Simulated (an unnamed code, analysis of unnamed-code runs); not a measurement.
# V_O in Na2WO4 (Fd-3m), charge +1, part 2 of 2

Wanted: the geometry of V_O at charge +1 in Na2WO4 (Fd-3m), and the states that it brings. We take a cell of 56 host atoms with 1 O taken out.

unnamed code; plane-wave PAW DFT, PBEsol; relaxation and single points of a defect supercell at fixed charge in a uniform background.

So far: Set-up; Geometry, PBEsol.

## 3. Levels and charges at this geometry

Level of this step: plane-wave PAW DFT, PBEsol; single point of a charged defect supercell on the structure relaxed with PBEsol (unnamed code).

This run also reports how far each state near the gap is spread, and the spin density at the nuclei.

qp1_M1.point/input.yaml

```yaml
crystal:
  checkpoint: "../qp1_M1.relax_smeared.run"
  host: checkpoint
total_charge: 1
basis:
  ecutwfc: 420
  xc_grid: 2
hamiltonian:
  xc: pbesol
kpoints:
  mp_grid: { grid: [1, 1, 1] }
magnetization:
  spin_polarized: true
  initial_magnetization: 1
  spin_locking: { lock_magnetization: hard }
scf:
  occupations: { method: fermi_dirac, width: 0.01 }
  max_iter: 60
output:
  forces: true
  eigenvalues: true
  charged_corrections:
    epsilon: 2.87
    static_epsilon: 6.09
    defect_position: [0.386712, 0.386712, 0.386712]
  eigenstates: { localisation: true }
  populations: true
  efg: {}
  band_densities: [{ bands: [v1, v1] }, { bands: [c1, c1] }]
  write_density: true
  write_potential: true
  volumetric_format: npy
  elf: true
checkpoint:
  read: "../qp1_M1.relax_smeared.run"
  write: "../qp1_M1.point.run"
  compress: false
  write_wavefunctions: false
  write_every: 100000
```

Started as:

```console
dft run input.yaml --threads 4 --pin off --max-ram 7536MiB --backend cpu --events-out ev --progress --plain --runs-dir out
```

Numbers of over 12 decimals in the logs are rounded to 6 here.

Output:

```text
[...]
crystal.checkpoint: the structure is that of <dir>, a `relax` run, at its step 6: its result, under pbesol at a charge of 1 e; 55 atoms read, 0 with a starting moment; crystal.structure_sha256 for this input is
W: output.efg is read without spin–orbit coupling, which moves field gradients at and beside such atoms by some per cent and up to a factor of two; PAW files take it under magnetization.noncollinear and magnetization.spin_orbit
[...]
Crystal: 55 atoms, lattice volume = 755.835 Å³
Basis set: ecut = 420 eV, 14771 PW (Γ), exchange–correlation on 128×128×128 points (8 copies of the dense FFT grid, shifted against one another)
Bands: 276, of which v1, the nominal top of the filled ones, is band 221 counted from 1 (220 counted from 0)
Symmetry: 1 space group operations
[...]
k-points: 1
[...]
Starting moments: Σ|m| = 1 μB on 55 of 55 sites; this step starts from the density that it was given
[...]
SCF iter   1: F=—  HF=-123096.184403 eV  |F-HF|=—  |Δ(HF+E_count)|=         —  Δρ=5.55e-7 (↑5.55e-7 ↓5.12e-7)  dr2=1.21e-8  dr2_m=1.37e-11  M=1.000 μB ∫|m|=1.121 μB  β_m=0.30  ethr=8.63e-12  ⟨swp⟩=3.0  Hψ=1330  notcnv=0
[...]
SCF iter   2: F=-123096.184403 eV  HF=-123096.184403 eV  |F-HF|=3.71e-9  |Δ(HF+E_count)|=  9.31e-10  Δρ=2.75e-7 (↑2.75e-7 ↓2.54e-7)  dr2=4.55e-9  dr2_m=7.42e-12  M=1.000 μB ∫|m|=1.121 μB  ethr=2.73e-12  ⟨swp⟩=7.0  Hψ=2369  notcnv=0
SCF 1 converged in 2 iterations: F = -123096.184403 eV  dr2 = 4.55e-9
[...]
SCF converged after 2 iterations
Magnetization: 1.0000 μB (221.0000 up, 220.0000 down)
Absolute magnetization: 1.1224 μB (∫|ρ↑−ρ↓|, with the PAW one-centre terms)
[...]
Per-site moments (μB) at R_I (Å): [(0.000491926, 0.942024), (-1.32643355238529e-5, 0.978125), (8.643981112599918e-5, 0.973157), [... 52 left out ...]
Free energy (F): -123096.184403 eV
[...]
Internal energy: -123096.184403 eV  (E = F + TS)
E sigma→0 (E₀):  -123096.184403 eV
Fermi energy:    6.019566 (↑ 6.687060, ↓ 5.522579) eV
[...]
--- Forces (eV/Å), atoms counted from 1 ---
  atom   1  Na    -0.00089221     0.00064984    -0.00008268
  atom   2  Na    -0.00046458    -0.00199236    -0.00081402
  [... 2 atoms left out ...]
  atom   5  Na     0.00062092    -0.00061403     0.00097342
  [... 3 atoms left out ...]
  atom   9  Na    -0.00014760     0.00023662    -0.00036759
  [... 14 atoms left out ...]
  atom  24  W      0.00208264     0.00285723     0.00030050
  [... 1 atom left out ...]
  atom  26  O     -0.00190649    -0.00191044     0.00019552
  [... 2 atoms left out ...]
  atom  29  O     -0.00010446    -0.00075814    -0.00093758
  [... 4 atoms left out ...]
  atom  34  O      0.00039226    -0.00033350    -0.00190928
  [... 7 atoms left out ...]
  atom  42  O      0.00206343     0.00283347     0.00339296
  [... 4 atoms left out ...]
  atom  47  O      0.00294404     0.00275802     0.00372749
  [... 4 atoms left out ...]
  atom  52  O      0.00335538     0.00351426     0.00208934
  [... 3 atoms left out ...]
  max |Σ_I F_I| component: 8.42e-5 eV/Å
--- PAW observables at the nuclei: V_zz in 10²¹ V/m², potentials from the cell's mean, atoms counted from 1 ---
  atom   1  Na V_zz =    +1.284235   η = 0.4310   by run symmetry: allowed
            electrostatic potential = -979.584268 V   contact ρ = 5876.096824 e/Å³   contact ρ_s (e/Å³): all electrons +0.022768, valence +0.022042
  [... 6 lines on atoms farther from the defect left out ...]
  atom   5  Na V_zz =    +1.280860   η = 0.4333   by run symmetry: allowed
[...]
atom   9  Na V_zz =    +1.283276   η = 0.4310   by run symmetry: allowed
[...]
atom  24  W  V_zz =   +60.426159   η = 0.0011   by run symmetry: allowed
[...]
atom  26  O  V_zz =    +1.662177   η = 0.4133   by run symmetry: allowed
[...]
atom  29  O  V_zz =    +1.661989   η = 0.4144   by run symmetry: allowed
[...]
atom  34  O  V_zz =    +1.660910   η = 0.4145   by run symmetry: allowed
[...]
atom  42  O  V_zz =    +5.053909   η = 0.5376   by run symmetry: allowed
[...]
atom  47  O  V_zz =    +5.053646   η = 0.5379   by run symmetry: allowed
[...]
atom  52  O  V_zz =    +5.055222   η = 0.5384   by run symmetry: allowed
[...]
--- Charged-cell corrections in eV (Makov–Payne, q = +1.000 e, ε = 2.870 of the electrons, 6.090 with the ions) ---
[...]
E_corr1          = +0.781392  (monopole, q²α_M/2εL)
  F Makov-Payne    = n/a  (the rows are of the electrons' constant alone; dft place-levels tells what screens the charge)
[...]
--- Band table (eV) ---
[...]
--- Löwdin populations: 55 sites ---
  site symbol       q [e]    m [muB]
     0     Na      8.2644     0.0140
     1     Na      8.2614     0.0001
  [... 2 atoms left out ...]
     4     Na      8.2644     0.0140
  [... 3 atoms left out ...]
     8     Na      8.2644     0.0140
  [... 14 atoms left out ...]
    23      W     12.5262     0.8559
  [... 1 atom left out ...]
    25      O      6.7393     0.0077
  [... 2 atoms left out ...]
    28      O      6.7394     0.0077
  [... 4 atoms left out ...]
    33      O      6.7394     0.0077
  [... 7 atoms left out ...]
    41      O      6.6334    -0.0062
  [... 4 atoms left out ...]
    46      O      6.6336    -0.0062
  [... 4 atoms left out ...]
    51      O      6.6334    -0.0062
  [... 3 atoms left out ...]
  spilling = 0.004533 (of n_electrons = 441.000000)
--- Band densities, each state counted as filled ---
  window                                       electrons  max residual (eV)  cut levels
  bands: [v1, v1]                    1.000000 + 1.000000             5.1e-5           0
  bands: [c1, c1]                    1.000000 + 1.000000             2.4e-5           2
```

The job ended after 6.3 s (4 threads of AMD EPYC 9R45, shared host; peak memory 1.4 GiB).

From eigenstates.tsv, first k-point; energies on the run's zero. The participation number counts the atoms that a state is spread over, of 55; bands count from 0.

```csv
spin,band,energy (eV),occupation,participation,largest share on,share
down,214,4.239,1.00,14.5,O30,0.11
down,215,4.261,1.00,15.4,O40,0.12
down,216,4.261,1.00,15.4,O40,0.12
down,217,4.317,1.00,22.2,O28,0.07
down,218,4.318,1.00,22.3,O32,0.07
down,219,4.327,1.00,22.4,O48,0.06
down,220,6.712,0.00,2.4,W24,0.64
down,221,8.461,0.00,2.6,W24,0.58
down,222,8.462,0.00,2.6,W24,0.58
down,223,9.354,0.00,35.9,W24,0.09
down,224,9.548,0.00,16.9,W17,0.13
up,215,4.260,1.00,15.5,O40,0.11
up,216,4.260,1.00,15.5,O40,0.12
up,217,4.314,1.00,22.2,O53,0.06
up,218,4.314,1.00,22.3,O45,0.07
up,219,4.323,1.00,22.2,O48,0.06
up,220,5.327,1.00,2.6,W24,0.62
up,221,8.054,0.00,2.7,W24,0.56
up,222,8.055,0.00,2.7,W24,0.56
up,223,9.206,0.00,29.7,W24,0.11
up,224,9.537,0.00,19.0,W17,0.12
up,225,9.565,0.00,7.4,W17,0.32
```

Under PBEsol at the zone centre alone, the highest filled state is spin up, spread over 3 of 55 atoms, and the lowest empty one, 1.39 eV above it, is spin down, spread over 2 of 55 atoms.

Valence electrons by atom (Löwdin), nearest atoms first, with the excess over far atoms of the same element, which can also hold differences between inequivalent host sites (the log counts sites from 0):

```csv
atom,distance from the centre (Å),electrons,excess
W24,2.03,12.526,0.269
Na1,2.60,8.264,0.002
Na9,2.61,8.264,0.002
Na5,2.61,8.264,0.002
O42,2.99,6.633,-0.096
O52,2.99,6.633,-0.096
O47,2.99,6.634,-0.095
O34,3.11,6.739,0.010
```

The largest moments in the atoms' spheres: W24 0.19, O52 -0.01, O47 -0.01, O42 -0.01, O25 0.01, O35 0.01 μB.

Contact couplings A = (2/3) μ0 ge μB gN μN ρs / (2S h), for each element's most abundant magnetic isotope:

| atom | isotope | distance from the centre (Å) | contact spin density (e/Å³) | A (MHz) |
| --- | --- | --- | --- | --- |
| W24 | 183W | 2.03 | 54.0 | 1507.3 |
| O42 | 17O | 2.99 | 0.0661 | -5.9 |
| O47 | 17O | 2.99 | 0.0661 | -5.9 |
| O52 | 17O | 2.99 | 0.0661 | -5.9 |
| O25 | 17O | 3.12 | 0.0634 | -5.7 |
| O34 | 17O | 3.11 | 0.0634 | -5.7 |
| O35 | 17O | 3.12 | 0.0634 | -5.7 |
| O29 | 17O | 3.11 | 0.0634 | -5.7 |
| O26 | 17O | 3.11 | 0.0633 | -5.7 |
| O31 | 17O | 3.12 | 0.0631 | -5.7 |

Spin density in the ac plane at fractional y = 0.387, through the centre, with atoms of Na and O within 0.45 Å of it.

Ten even steps from '0' (-0.02 e/Å³) to '9' (0.12 e/Å³), each cell a mean:
```
11111111111111111111111111
11111111111111111111111111
11111111111111111111111111
11111111111111111111111111
11111111111111111111111111
11111111111111111111111111
11111111111111111111111111
11111111111111111111111111
11112211111111101111111111
11112111112211100111111111
11111111123332111111111111
11111111235664211111111111
11111111246897321111111111
11111111235786421111111111
11111111234554321111111111
11111111222333211111111111
11111111112222111111111111
11111111111111111111111111
11111111111111111111111111
11111111111111122111111111
11111111111111112111111111
11111111111111111111111111
11111111111111111111111111
11111111111111111111111111
```
Columns run along a (9.1 Å), rows up along c (9.1 Å). Atoms in or near the plane, at fractional coordinates: Na at (0.10, 0.37), Na at (0.63, 0.88), Na at (0.37, 0.10), Na at (0.88, 0.63), O at (0.14, 0.62), O at (0.63, 0.14), O at (0.37, 0.85), O at (0.85, 0.37), O at (0.11, 0.11), O at (0.62, 0.62), O at (0.89, 0.89).

Valence density in the ac plane at fractional y = 0.387, through the centre, with atoms of Na and O within 0.45 Å of it. It is the smooth field of the valence electrons, not physical close to the nuclei.

Ten steps, logarithmic in the rise over the least value, from '_' (0 e/Å³) to '@' (16 e/Å³), each cell a mean:
```
::::....________........______..::::____..::--====--
::..__________..--====::..__::**%%##--....==**##**==
::..________..--++##**==::..--%%@@@@++..::==##%%##==
..__________..--**####++::..::**%%##--....--****++--
__________....--++****==..__..::==--..____::------..
______........::------::..____......________......__
__..::----::::........______..::::::..____..::::..__
__::==****==::..__________..--++**++::....--####++..
..--++####++--..__________::==##%%**==....++@@@@##::
..::++####++::..________..::==####**--....==%%%%**::
__..--====--..__________..::--++++==::..__..--==::__
____........__________....::::::::::..______....____
____......____________............______..::::::..__
..--****--______________....__________..--==++==::..
::**@@@@**..__________________________::==**##**==..
..**%%%%++..________________________..::==**##**--..
__--++++::________________________....::--==++==::..
____....______________________..::::..::::::::::..__
__..::::::..________________::--====::::......______
..--++++==::..__::====::__..--**##**==::..__________
::++####**--....++%%%%++....==**####==::__________..
--++####**--..::##@@@@**....--++**++--..__________..
--==++++==::....==####==____..::--::..__________..::
------::::..____..::::..______......________..::::::
```
Columns run along a (9.1 Å), rows up along c (9.1 Å). Atoms in or near the plane, at fractional coordinates: Na at (0.10, 0.37), Na at (0.63, 0.88), Na at (0.37, 0.10), Na at (0.88, 0.63), O at (0.14, 0.62), O at (0.63, 0.14), O at (0.37, 0.85), O at (0.85, 0.37), O at (0.11, 0.11), O at (0.62, 0.62), O at (0.89, 0.89).

ELF in the ac plane at fractional y = 0.387, through the centre, with atoms of Na and O within 0.45 Å of it. It is the smooth field of the valence electrons, not physical close to the nuclei.

Ten even steps from '0' (0.01) to '9' (0.89), each cell a mean:
```
11121001233210013200278863
21000015899840266630488786
41000047988960363550597478
41000147867970265640499888
20000026888860024310278885
00233112577620011000012221
03677421233101467641002210
16888851000004899982046651
17976873000016875893064462
17988973000015876883056562
16899852001112688972014430
01245420024321246520000000
00100000268752111101367641
04664000389974100004799982
16456200389984100026887883
16556200157752000015887883
03553000011210011112688872
00000000000001355421256630
14566410000003788752112100
58999720355204897884100001
68769821656504986886200002
58658821645613899985100001
26888710566401688752001101
22466300011000111100024421
```
Columns run along a (9.1 Å), rows up along c (9.1 Å). Atoms in or near the plane, at fractional coordinates: Na at (0.10, 0.37), Na at (0.63, 0.88), Na at (0.37, 0.10), Na at (0.88, 0.63), O at (0.14, 0.62), O at (0.63, 0.14), O at (0.37, 0.85), O at (0.85, 0.37), O at (0.11, 0.11), O at (0.62, 0.62), O at (0.89, 0.89).

From the caveats of place-levels on the PBEsol run of this state at the zone centre alone, each cut to its opening words:

- charge +1 (1 μB): its only k-point is the zone centre, where a defect's energies can be off by tenths of an eV or more
- charge +1 (1 μB): flagged: stability check not made

## 4. What came out

* charge: +1
* total moment: 1.00 μB, locked in the input
* energy gained in the first finished relaxation of this state as set up: 1.86 eV, from the randomly displaced start
* largest displacement from the ideal sites: 0.24 Å
* atoms nearest to the centre: W 2.03, Na 2.60, Na 2.61, Na 2.61, O 2.99, O 2.99, O 2.99 Å
* highest filled state at the first k-point: spin up, spread over 3 of 55 atoms
* lowest empty state at the first k-point: 1.39 eV above it, spin down, spread over 2 of 55 atoms
* largest contact hyperfine coupling: 1507 MHz (183W, W24)

In words: At charge +1 the cell relaxes by 1.86 eV from its start (a figure that depends in part on that start) in its first finished relaxation; after the last one (PBEsol) atoms stand up to 0.24 Å from the ideal sites; at the first k-point the highest filled state is spread over 3 of 55 atoms and the lowest empty one lies 1.39 eV above it. place-levels (PBEsol) holds charge +1 at 1 μB. The energy fell by 1.859 eV from the randomly displaced start; against the sites as typed, W24 ends farthest off, by 0.24 Å, once the mean shift is taken out. Against a neutral run at the same places, place-levels reads the difference in charge as narrow (1.12 Å where it is widest against the cell, wide from 1.58 Å); the carrier so read can be that of either run. Limits: sampling at the zone centre alone can move energies of charged and open-shell states by tenths of an eV or more in cells of this size; PBEsol makes the gap too small and tends to spread out bound carriers; spin–orbit coupling, which can matter with heavy atoms, is left out.

[Logs are printed without paths, hosts, clocks, repeated set-up lines and the standing remarks that a program may print on its own settings, such as how far it seeks lower states.]

[Hosts, paths, dates, database ids (printed as entryN), source tags and the programs' standing remarks are cut or masked in the printed files.]

[A defect's name tells the site on which it was built; relaxed atoms can leave that site.]

[For some hosts the program warned that the k-mesh of the response run may be too coarse for force constants and the static dielectric constant; such warnings are not shown here.]
